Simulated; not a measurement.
# Phonons of Ag3SI (Pm-3m) against volume

Does Ag3SI (Pm-3m) expand much on heating, by its phonons?

Calculated with an electronic-structure code; DFT PBEsol, scalar-relativistic, plane waves, PAW; PAW set soft_1.

## 1. The starting structure

Symmetry: Pm-3m, No. 221, cubic system. The conventional cell has a = 4.869 Å, b = 4.869 Å, c = 4.869 Å, α = 90.00°, β = 90.00°, γ = 90.00°. Ag has 2 S at 2.43 Å and 4 I at 3.44 Å and 8 Ag at 3.44 Å nearest. Nearest to S lie 6 Ag at 2.43 Å. Nearest to I lie 12 Ag at 3.44 Å. Farther neighbours and most contacts between anions are not listed.

## 2. Response at finite wavevector

The cell comes from relaxations at this level that are not shown. Stability and thermal properties need the whole zone. Linear response on a 2×2×2 q mesh gives force constants as far as a supercell of that size would, and the tensors from the zone-centre run are typed in so that the long-range dipole term is interpolated apart.

Contents of input.yaml:

```yaml
crystal:
  lattice:
    - [4.8693896485, 0.0, 0.0]
    - [0.0, 4.8693896485, 0.0]
    - [0.0, 0.0, 4.8693896485]
  atoms:
    - { symbol: Ag, position: [0.5, 0.5, 0.0] }
    - { symbol: Ag, position: [0.0, 0.5, 0.5] }
    - { symbol: Ag, position: [0.5, 0.0, 0.5] }
    - { symbol: S, position: [0.5, 0.5, 0.5] }
    - { symbol: I, position: [0.0, 0.0, 0.0] }
kpoints:
  mp_grid: { grid: [8, 8, 8] }
hamiltonian:
  xc: pbesol
  pseudopotentials: { kind: paw, paw: { folder: soft_1 }, xc_functional: pbe }
scf:
  occupations: { method: fixed }
output:
  eigenvalues: true
phonons:
  method: dfpt
  qmesh: [2, 2, 2]
  temperatures: { t_max: 1000, t_step: 50 }
  qpath:
    path:
      - [[0.0, 0.0, 0.0], [0.0, 0.5, 0.0], [0.5, 0.5, 0.0], [0.0, 0.0, 0.0], [0.5, 0.5, 0.5], [0.0, 0.5, 0.0]]
      - [[0.5, 0.5, 0.5], [0.5, 0.5, 0.0]]
    npoints: 10
  non_analytic_term:
    high_frequency_dielectric_tensor: [[8.9292, 0.0, 0.0], [0.0, 8.9292, 0.0], [0.0, 0.0, 8.9292]]
    born_effective_charges:
      - { species: Ag, tensor: [[1.3068, 0.0, 0.0], [0.0, 1.3068, 0.0], [0.0, 0.0, 1.2488]] }
      - { species: Ag, tensor: [[1.2488, 0.0, 0.0], [0.0, 1.3068, 0.0], [0.0, 0.0, 1.3068]] }
      - { species: Ag, tensor: [[1.3068, 0.0, 0.0], [0.0, 1.2488, 0.0], [0.0, 0.0, 1.3068]] }
      - { species: S, tensor: [[-1.521, 0.0, 0.0], [0.0, -1.521, 0.0], [0.0, 0.0, -1.521]] }
      - { species: I, tensor: [[-2.3413, 0.0, 0.0], [0.0, -2.3413, 0.0], [0.0, 0.0, -2.3413]] }
    source: "zone-centre run at this cell"
```

Started as:

```sh
> dft run input.yaml --threads 4 --pin off --max-ram 10240MiB --backend cpu --events-out ev --progress --plain --runs-dir out
```

Numbers of over 12 decimals in the logs are rounded to 6 here.

Output:

```text
Engine: dft, aarch64-unknown-linux-gnu
Pseudopotentials: kind: paw
Pseudopotential: Ag, paw, valence charge 19, recommended cutoff 420 eV (normal), soft_1/Ag.paw
Pseudopotential: S, paw, valence charge 6, recommended cutoff 420 eV (normal), soft_1/S.paw
Pseudopotential: I, paw, valence charge 17, recommended cutoff 420 eV (normal), soft_1/I.paw
Functional definition: PBEsol
  exchange = pbesol_x
  correlation = pbesol_c
Crystal: 5 atoms, lattice volume = 115.458 Å³
Basis set: ecut = 420 eV, 2301 PW (Γ), exchange–correlation on 72×72×72 points (8 copies of the dense FFT grid, shifted against one another)
Bands: 48, of which v1, the nominal top of the filled ones, is band 40 counted from 1 (39 counted from 0)
Symmetry: 48 space group operations
k-points: 35 of 512
Non-local potential: Ag, projectors of the file, l = 0: 3, l = 1: 2, l = 2: 2, l = 3: 1
Non-local potential: S, projectors of the file, l = 0: 2, l = 1: 2, l = 2: 1
Non-local potential: I, projectors of the file, l = 0: 2, l = 1: 2, l = 2: 2, l = 3: 1
PAW form: soft (Blöchl's): semilocal exchange-correlation on the pseudo side does not see the compensation charge
PAW frozen core: Ag, regenerated for the run's functional, and the local potential with it (the file was generated under x = pbe(κ = 0.804, μ = 0.219515), c = pbe(β = 0.066725))
PAW frozen core: S, regenerated for the run's functional, and the local potential with it (the file was generated under x = pbe(κ = 0.804, μ = 0.219515), c = pbe(β = 0.066725))
PAW frozen core: I, regenerated for the run's functional, and the local potential with it (the file was generated under x = pbe(κ = 0.804, μ = 0.219515), c = pbe(β = 0.066725))
PAW one-centre angular grid: Ag, 590 points (default); XC on 64 Gauss nodes
PAW one-centre angular grid: S, 110 points (default); XC on 64 Gauss nodes
PAW one-centre angular grid: I, 590 points (default); XC on 64 Gauss nodes
Initial density: superposition of atomic densities (chi_scale 0.1, normalization cell, long waves kept (reshape's long-wave potential 0.01 eV rms))
Initial wavefunctions: pseudopotential atomic-orbital guess
Functional: x = pbesol(κ = 0.804, μ = 0.123457), c = pbesol(β = 0.046)
SCF iter   1: F=—  HF=-30885.376150 eV  |F-HF|=—  |Δ(HF+E_count)|=         —  Δρ=3.76e-2  dr2=4.37e0  ethr=3.10e-3  ⟨swp⟩=5.0  Hψ=5621  notcnv=0  defer=184
preconditioner: auto → Resta (q_TF=auto, 2.566 Å⁻¹)  ε∞=7.3  [insulator: Δε(μ)=0.107 eV  Ē_g=9.351 eV  n_scr=26 (ndim 8)  ℏωp=23.4 eV  f_vac=0.010  ε∞_Penn≈7.3]
SCF iter   2: F=—  HF=-30884.324578 eV  |F-HF|=—  |Δ(HF+E_count)|=    1.05e0  Δρ=1.55e-2  dr2=7.14e-1  ethr=3.10e-3  ⟨swp⟩=2.6  Hψ=2881  notcnv=0  defer=194
SCF iter   3: F=—  HF=-30884.134904 eV  |F-HF|=—  |Δ(HF+E_count)|=   1.90e-1  Δρ=4.75e-3  dr2=3.17e-2  ethr=8.92e-4  ⟨swp⟩=2.7  Hψ=2802  notcnv=0  defer=203
SCF iter   4: F=—  HF=-30884.136289 eV  |F-HF|=—  |Δ(HF+E_count)|=   1.39e-3  Δρ=1.94e-3  dr2=4.19e-3  ethr=3.96e-5  ⟨swp⟩=2.9  Hψ=2550  notcnv=0  defer=205
SCF iter   5: F=—  HF=-30884.137448 eV  |F-HF|=—  |Δ(HF+E_count)|=   1.16e-3  Δρ=6.80e-4  dr2=6.67e-4  ethr=5.24e-6  ⟨swp⟩=2.1  Hψ=2523  notcnv=0  defer=205
SCF iter   6: F=—  HF=-30884.137297 eV  |F-HF|=—  |Δ(HF+E_count)|=   1.51e-4  Δρ=1.71e-4  dr2=6.55e-5  ethr=8.33e-7  ⟨swp⟩=2.0  Hψ=2579  notcnv=0  defer=205
SCF iter   7: F=—  HF=-30884.137296 eV  |F-HF|=—  |Δ(HF+E_count)|=   7.90e-7  Δρ=4.79e-5  dr2=5.81e-6  ethr=8.19e-8  ⟨swp⟩=2.8  Hψ=3045  notcnv=0  defer=199
SCF iter   8: F=—  HF=-30884.137297 eV  |F-HF|=—  |Δ(HF+E_count)|=   1.56e-6  Δρ=1.39e-5  dr2=2.66e-7  ethr=7.26e-9  ⟨swp⟩=2.0  Hψ=2625  notcnv=0  defer=188
SCF iter   9: F=—  HF=-30884.137298 eV  |F-HF|=—  |Δ(HF+E_count)|=   1.60e-7  Δρ=2.32e-6  dr2=7.78e-9  ethr=3.33e-10  ⟨swp⟩=2.0  Hψ=2241  notcnv=0  defer=188
SCF iter  10: F=—  HF=-30884.137298 eV  |F-HF|=—  |Δ(HF+E_count)|=   2.48e-9  Δρ=8.22e-7  dr2=1.06e-9  ethr=9.73e-12  ⟨swp⟩=2.0  Hψ=2575  notcnv=0  defer=189
SCF iter  11: F=—  HF=-30884.137298 eV  |F-HF|=—  |Δ(HF+E_count)|=  2.18e-11  Δρ=2.74e-7  dr2=8.31e-11  ethr=1.32e-12  ⟨swp⟩=2.0  Hψ=2277  notcnv=0  defer=189
SCF iter  12: F=-30884.137298 eV  HF=-30884.137298 eV  |F-HF|=7.28e-12  |Δ(HF+E_count)|=  3.64e-12  Δρ=4.04e-8  dr2=1.84e-12  ethr=1.00e-12  ⟨swp⟩=16.9  Hψ=11303  notcnv=0
SCF 1 converged in 12 iterations: F = -30884.137298 eV  dr2 = 1.84e-12
  greatest PAW one-centre occupation: 1.001 electrons in one spin orbital (limit 2), on the Ag atom at site 2 (counted from 0), in its partial waves of l = 0
NSCF: frozen V_eff on 35 k-points
NSCF: frozen V_eff on 125 k-points
DFPT response loops at q = (0, 0, 0) (fractional): preconditioner auto → Resta (q_TF=auto, 2.566 Å⁻¹)  ε∞=9.2 (no band partly filled); β = 1.00, the filter's whole step (`scf.mixing.beta` (0.50) is not read by the response loops at its default; to damp them type it under 1.00, their step now; it binds the ground state too); Broyden in place of MSR1
NSCF: frozen V_eff on 250 k-points
DFPT response loops at q = (0, 0, -0.5) (fractional): mixed as the last ones told, above
NSCF: frozen V_eff on 250 k-points
DFPT response loops at q = (0, -0.5, -0.5) (fractional): mixed as the last ones told, above
NSCF: frozen V_eff on 250 k-points
DFPT response loops at q = (-0.5, -0.5, -0.5) (fractional): mixed as the last ones told, above
SCF converged after 12 iterations
Free energy (F): -30884.137298 eV
Harris-Foulkes:  -30884.137298 eV  (|F-HF|=7.28e-12)
Internal energy: -30884.137298 eV  (E = F + TS)
E sigma→0 (E₀):  -30884.137298 eV
Fermi energy:    10.400882 eV
--- Per-component energies (eV) ---
  E_band       = -1333.087352
  E_kinetic    = 1671.030173
  E_local      = -10183.410399  (includes V_loc(G=0)·N_el)
  E_nonlocal   = 259.500591
  E_hartree    = 4777.845752
  E_xc         = -666.207787
  E_vxc        = -791.819190  (∫ρ·V_xc dr)
  E_paw        = -16963.776619  (= ΣΔE_a)
  E_vpaw       = -1844.078664  (= ΣTr[D̂ρ^β])
  E_aug_tail   = -0.001322  (compensation charges beyond the density's cutoff)
  E_ewald      = -9780.559992
  E_core_change = 1.442306  (= ΣΔE_core)
  E_smearing   = -0.000000  (= −TS)
  E_closure    = -0.000000  (closes the sum)
  Σ components = -30884.137298   (vs F -30884.137298, Δ=0.00e0)
--- Band table (eV; the first three rows and the last of 35) ---
  k-point 0: bands = [... 36 lower, 7.5193, 8.6674, 8.6674, 8.6674, 11.1133, 12.3462, 12.3462, 17.9404, ... 4 higher]
  k-point 1: bands = [... 36 lower, 7.5702, 8.6582, 8.7517, 8.7517, 11.5304, 12.4003, 12.6309, 17.0495, ... 4 higher]
  k-point 2: bands = [... 36 lower, 7.8501, 8.6565, 8.9324, 8.9324, 12.4403, 12.5590, 13.4395, 15.8980, ... 4 higher]
  k-point 34: bands = [... 36 lower, 7.4473, 9.3135, 9.3135, 9.3135, 15.2980, 15.2980, 15.2980, 15.7349, ... 4 higher]
--- Phonons (Γ-DFPT): 4 representative perturbations + reference (Σ response iterations 13) ---
  ASR residual: 5.128e-5 → 0.000e0 eV/Å²; symmetrization residual: 6.249e-6 eV/Å²
  ASR residual per site (eV/Å²): 5.13e-5 5.13e-5 5.13e-5 1.31e-5 4.02e-5
  Γ frequencies (cm⁻¹): -73.09 -73.09 -73.09 -50.70 -50.70 -50.70 0.00 0.00 0.00 29.38 29.38 29.38 306.47 306.47 306.47
--- Phonons (arbitrary-q DFPT): 4 irreducible q on the 2×2×2 mesh ---
  q = [0.0000, 0.0000, 0.0000] (star 1, of the zone-centre solve; hermiticity 1.38e-6, symmetrization 7.09e-12): -73.09 -73.09 -73.09 -50.70 -50.70 -50.70 -0.00 -0.00 0.00 29.38 29.38 29.38 306.47 306.47 306.47
  q = [0.0000, 0.0000, -0.5000] (star 3, 9 solved perturbations in 975 linear systems a pass and spin channel, the states on 125 of 512 k-point pairs; hermiticity 1.82e-6, symmetrization 8.03e-12): -63.62 -63.62 -48.28 -40.71 -40.71 -24.91 -24.91 -17.55 41.47 41.47 62.95 152.97 267.92 308.45 308.45
  q = [0.0000, -0.5000, -0.5000] (star 3, 9 solved perturbations in 975 linear systems a pass and spin channel, the states on 125 of 512 k-point pairs; hermiticity 1.66e-6, symmetrization 1.59e-12): -51.39 -48.20 -48.20 -39.69 -39.69 -39.65 9.77 13.60 13.60 33.14 148.09 155.91 252.67 252.67 305.57
  q = [-0.5000, -0.5000, -0.5000] (star 1, 4 solved perturbations in 350 linear systems a pass and spin channel, the states on 125 of 512 k-point pairs; hermiticity 1.91e-6, symmetrization 1.60e-11): -38.51 -38.51 -38.51 -36.86 -36.86 -36.86 50.18 50.18 50.18 148.03 148.03 158.89 258.85 258.85 258.85
  sum rule: each row above includes the acoustic sum rule's correction from the zone centre's row sums; it moved no ω² by more than (0.36 cm⁻¹)²
  mesh force constants: q→R imaginary residual 7.62e-18; ASR residual 5.128e-5 → 0.000e0 eV/Å²; symmetrization residual 1.421e-14 eV/Å²
  interpolated dispersion: 63 rows × 15 modes
  density of states and harmonic sums: on the 14×14×14 q-mesh, interpolated from the force constants of a 2×2×2 supercell (with the dipole–dipole term of supplied tensors)
  largest difference from the sums on the solved wave vectors: F 1.06e-1 eV, S 1.67e-4 and C_V 6.22e-5 eV/K
  zero-point energy: 0.075705 eV/cell   skipped modes (ω ≤ 0): 779, of them read as no rigid motion or as one in doubt: 776 (6.422e0 modes/cell left out, lowest -73.09 cm⁻¹)   left out of the sums: 4.28e-1 of the cell's modes: C_V's classical limit lies that fraction below 3 k_B per atom; for a crystal, a wire or a layer, F and S can be off by more, and a phonons.interpolated_qmesh denser along its periods is the remedy for the sampling
```

It took 6.4 min on 4 threads of Arm Neoverse V2, shared host; peak memory 1.8 GiB; 25 min of CPU time.

Numbers from this step:

* gap on the k-mesh: 0.7124 eV
* volume per atom: 23.09 Å³
* sum-rule residual before enforcement: 5.13e-5 eV/Å²
* lowest frequency on the path: -73.09 cm⁻¹
* point group: m-3m
* highest frequency on the path or at a solved wavevector: 312.4 cm⁻¹
* highest optical mode at the zone centre (no LO-TO term): 306.5 cm⁻¹
* lowest optical zone-centre mode: -73.09 cm⁻¹
* lowest mode on the q mesh (acoustic modes at Γ apart): -73.09 cm⁻¹

Frequencies (cm⁻¹) solved at each irreducible wavevector; negative means imaginary. Frequencies by wavevector, by row:

```
q in reciprocal lattice units  star  mode 1  mode 2  mode 3  mode 4  mode 13  mode 14  mode 15
                        0 0 0     1   -73.1   -73.1   -73.1   -50.7    306.5    306.5    306.5
                     0 0 -0.5     3   -63.6   -63.6   -48.3   -40.7    267.9    308.4    308.4
                  0 -0.5 -0.5     3   -51.4   -48.2   -48.2   -39.7    252.7    252.7    305.6
               -0.5 -0.5 -0.5     1   -38.5   -38.5   -38.5   -36.9    258.9    258.9    258.9
```

Symmetry leaves 4 wavevectors to solve. The lowest mode among them, the acoustic zeros apart, lies at Γ and is imaginary, 73.1i cm⁻¹, so the energy falls along it.

## 3. Relaxing at another volume, volume ratio 0.97

The volume is scaled by 0.97 and held; symmetry leaves nothing to relax, so this is a single point. The modes can then be followed against volume.

input.yaml, the sections that differ from step 2:

```yaml
crystal:
  lattice:
    - [4.8202005314, 0.0, 0.0]
    - [0.0, 4.8202005314, 0.0]
    - [0.0, 0.0, 4.8202005314]
  atoms:
    - { symbol: Ag, position: [0.5, 0.5, 0.0] }
    - { symbol: Ag, position: [0.0, 0.5, 0.5] }
    - { symbol: Ag, position: [0.5, 0.0, 0.5] }
    - { symbol: S, position: [0.5, 0.5, 0.5] }
    - { symbol: I, position: [0.0, 0.0, 0.0] }
output:
  forces: true
  stress: true
  eigenvalues: true
  write_density: true
  write_potential: true
  elf: true
  volumetric_format: npy
# kpoints, hamiltonian, scf: as in step 2
# phonons: removed
```

Output:

```text
[...]
Crystal: 5 atoms, lattice volume = 111.994 Å³
Basis set: ecut = 420 eV, 2109 PW (Γ), exchange–correlation on 72×72×72 points (8 copies of the dense FFT grid, shifted against one another)
Bands: 48, of which v1, the nominal top of the filled ones, is band 40 counted from 1 (39 counted from 0)
Symmetry: 48 space group operations
[...]
k-points: 35 of 512
[...]
k-point 0: bands = [... 36 lower, 7.9908, 9.1272, 9.1272, 9.1272, 11.7635, 12.8766, 12.8766, 18.4999, ... 4 higher]
  k-point 1: bands = [... 36 lower, 8.0349, 9.1429, 9.2188, 9.2188, 12.1780, 12.9312, 13.1687, 17.5981, ... 4 higher]
  k-point 2: bands = [... 36 lower, 8.3195, 9.1702, 9.4146, 9.4146, 13.0931, 13.0935, 14.0063, 16.4225, ... 4 higher]
  k-point 34: bands = [... 36 lower, 7.9126, 9.8314, 9.8314, 9.8314, 15.8742, 15.8742, 15.8742, 16.3996, ... 4 higher]
[key lines of the parts left out:]
SCF converged after 9 iterations
Free energy (F): -30884.116881 eV
Fermi energy:    10.965502 eV
P = ⅓ Tr σ = 1.9451 GPa (19.451 kbar)
```

Wall time 3.6 s (4 threads); peak memory 0.51 GiB; 14 s of CPU time.

This step gave:

| Item | Value |
| --- | --- |
| pressure | 1.945 GPa |
| gap on the k-mesh | 0.7980 eV |
| volume per atom | 22.40 Å³ |
| direct gap on mesh | 0.8323 eV |

Electrostatic potential energy in the ac plane at fractional y = 0.500, with atoms of Ag and S within 0.2 Å of it. With pseudopotentials it is smooth inside the atoms' cores, unlike the true potential.

Values in eV, 14 rows by 14 columns, each cell a mean:
```
 15  15  14  12   1 -16 -10  -5 -15 -10   8  13  15  15
 15  15  14  13   8  -8 -15 -16 -14   0  11  14  15  15
 13  14  14  14  12   6  -1  -3   2   9  13  14  14  13
  7   9  12  13  13  10   7   6   8  12  13  13  11   8
-13  -7   5  11  11   4  -7 -11  -2   8  12   9   0 -10
-12 -16  -8   7   6 -14 -30 -30 -26  -2   8   2 -14 -15
  4 -12 -13   4   3 -24 -28 -23 -30 -11   6  -3 -16  -5
 -4 -15 -11   5   4 -20 -30 -28 -30  -7   7  -1 -15 -10
-16 -14  -1   9   9  -3 -20 -24 -14   4  10   6  -8 -16
 -1   4  10  13  12   9   4   3   6  11  13  12   8   1
 12  12  13  14  13   9   5   4   7  11  13  14  13  12
 14  14  14  13  10  -1 -11 -13  -8   5  12  14  14  14
 15  15  14  12   4 -14 -15 -12 -16  -7   9  14  15  15
 15  15  14  12  -1 -16  -4   4 -12 -13   7  13  15  15
```
Columns run along a (4.8 Å; values clipped at the 3rd and 97th percentile), rows up along c (4.8 Å). Atoms in or near the plane, at fractional coordinates: Ag at (0.50, 0.00), Ag at (0.00, 0.50), S at (0.50, 0.50).

ELF in the ac plane at fractional y = 0.500, with atoms of Ag and S within 0.2 Å of it. It is the smooth field of the valence electrons, not physical close to the nuclei.

Ten even steps from '0' (0.04) to '9' (0.81), each cell a mean:
```
00013578642100
00012355431000
10001122211001
22112455431112
44215999983134
65327964894246
96428810495258
86328931695257
54226998994135
32114688752123
11001222211011
00001234321000
00012466542000
00013589642100
```
Columns run along a (4.8 Å), rows up along c (4.8 Å). Atoms in or near the plane, at fractional coordinates: Ag at (0.50, 0.00), Ag at (0.00, 0.50), S at (0.50, 0.50).

Valence density in the ac plane at fractional y = 0.500, with atoms of Ag and S within 0.2 Å of it. It is the smooth field of the valence electrons, not physical close to the nuclei.

Ten steps, logarithmic in the rise over the least value, from '0' (0 e/Å³) to '9' (19 e/Å³), each cell a mean:
```
00013689852000
00002467531000
00001233310000
21101222211012
54211233321135
87422333332358
98523432332379
98522333332368
76312334322246
32111223211123
10001122210001
00001355421000
00002688741000
00013799852000
```
Columns run along a (4.8 Å), rows up along c (4.8 Å). Atoms in or near the plane, at fractional coordinates: Ag at (0.50, 0.00), Ag at (0.00, 0.50), S at (0.50, 0.50).

(Continued in part 2 of 2.)

[Logs are printed without paths, hosts, clocks, repeated set-up lines and the standing remarks that a program may print on its own settings, such as how far it seeks lower states.]

[Hosts, paths, dates, database ids (printed as entryN), source tags and the programs' standing remarks are cut or masked in the printed files.]
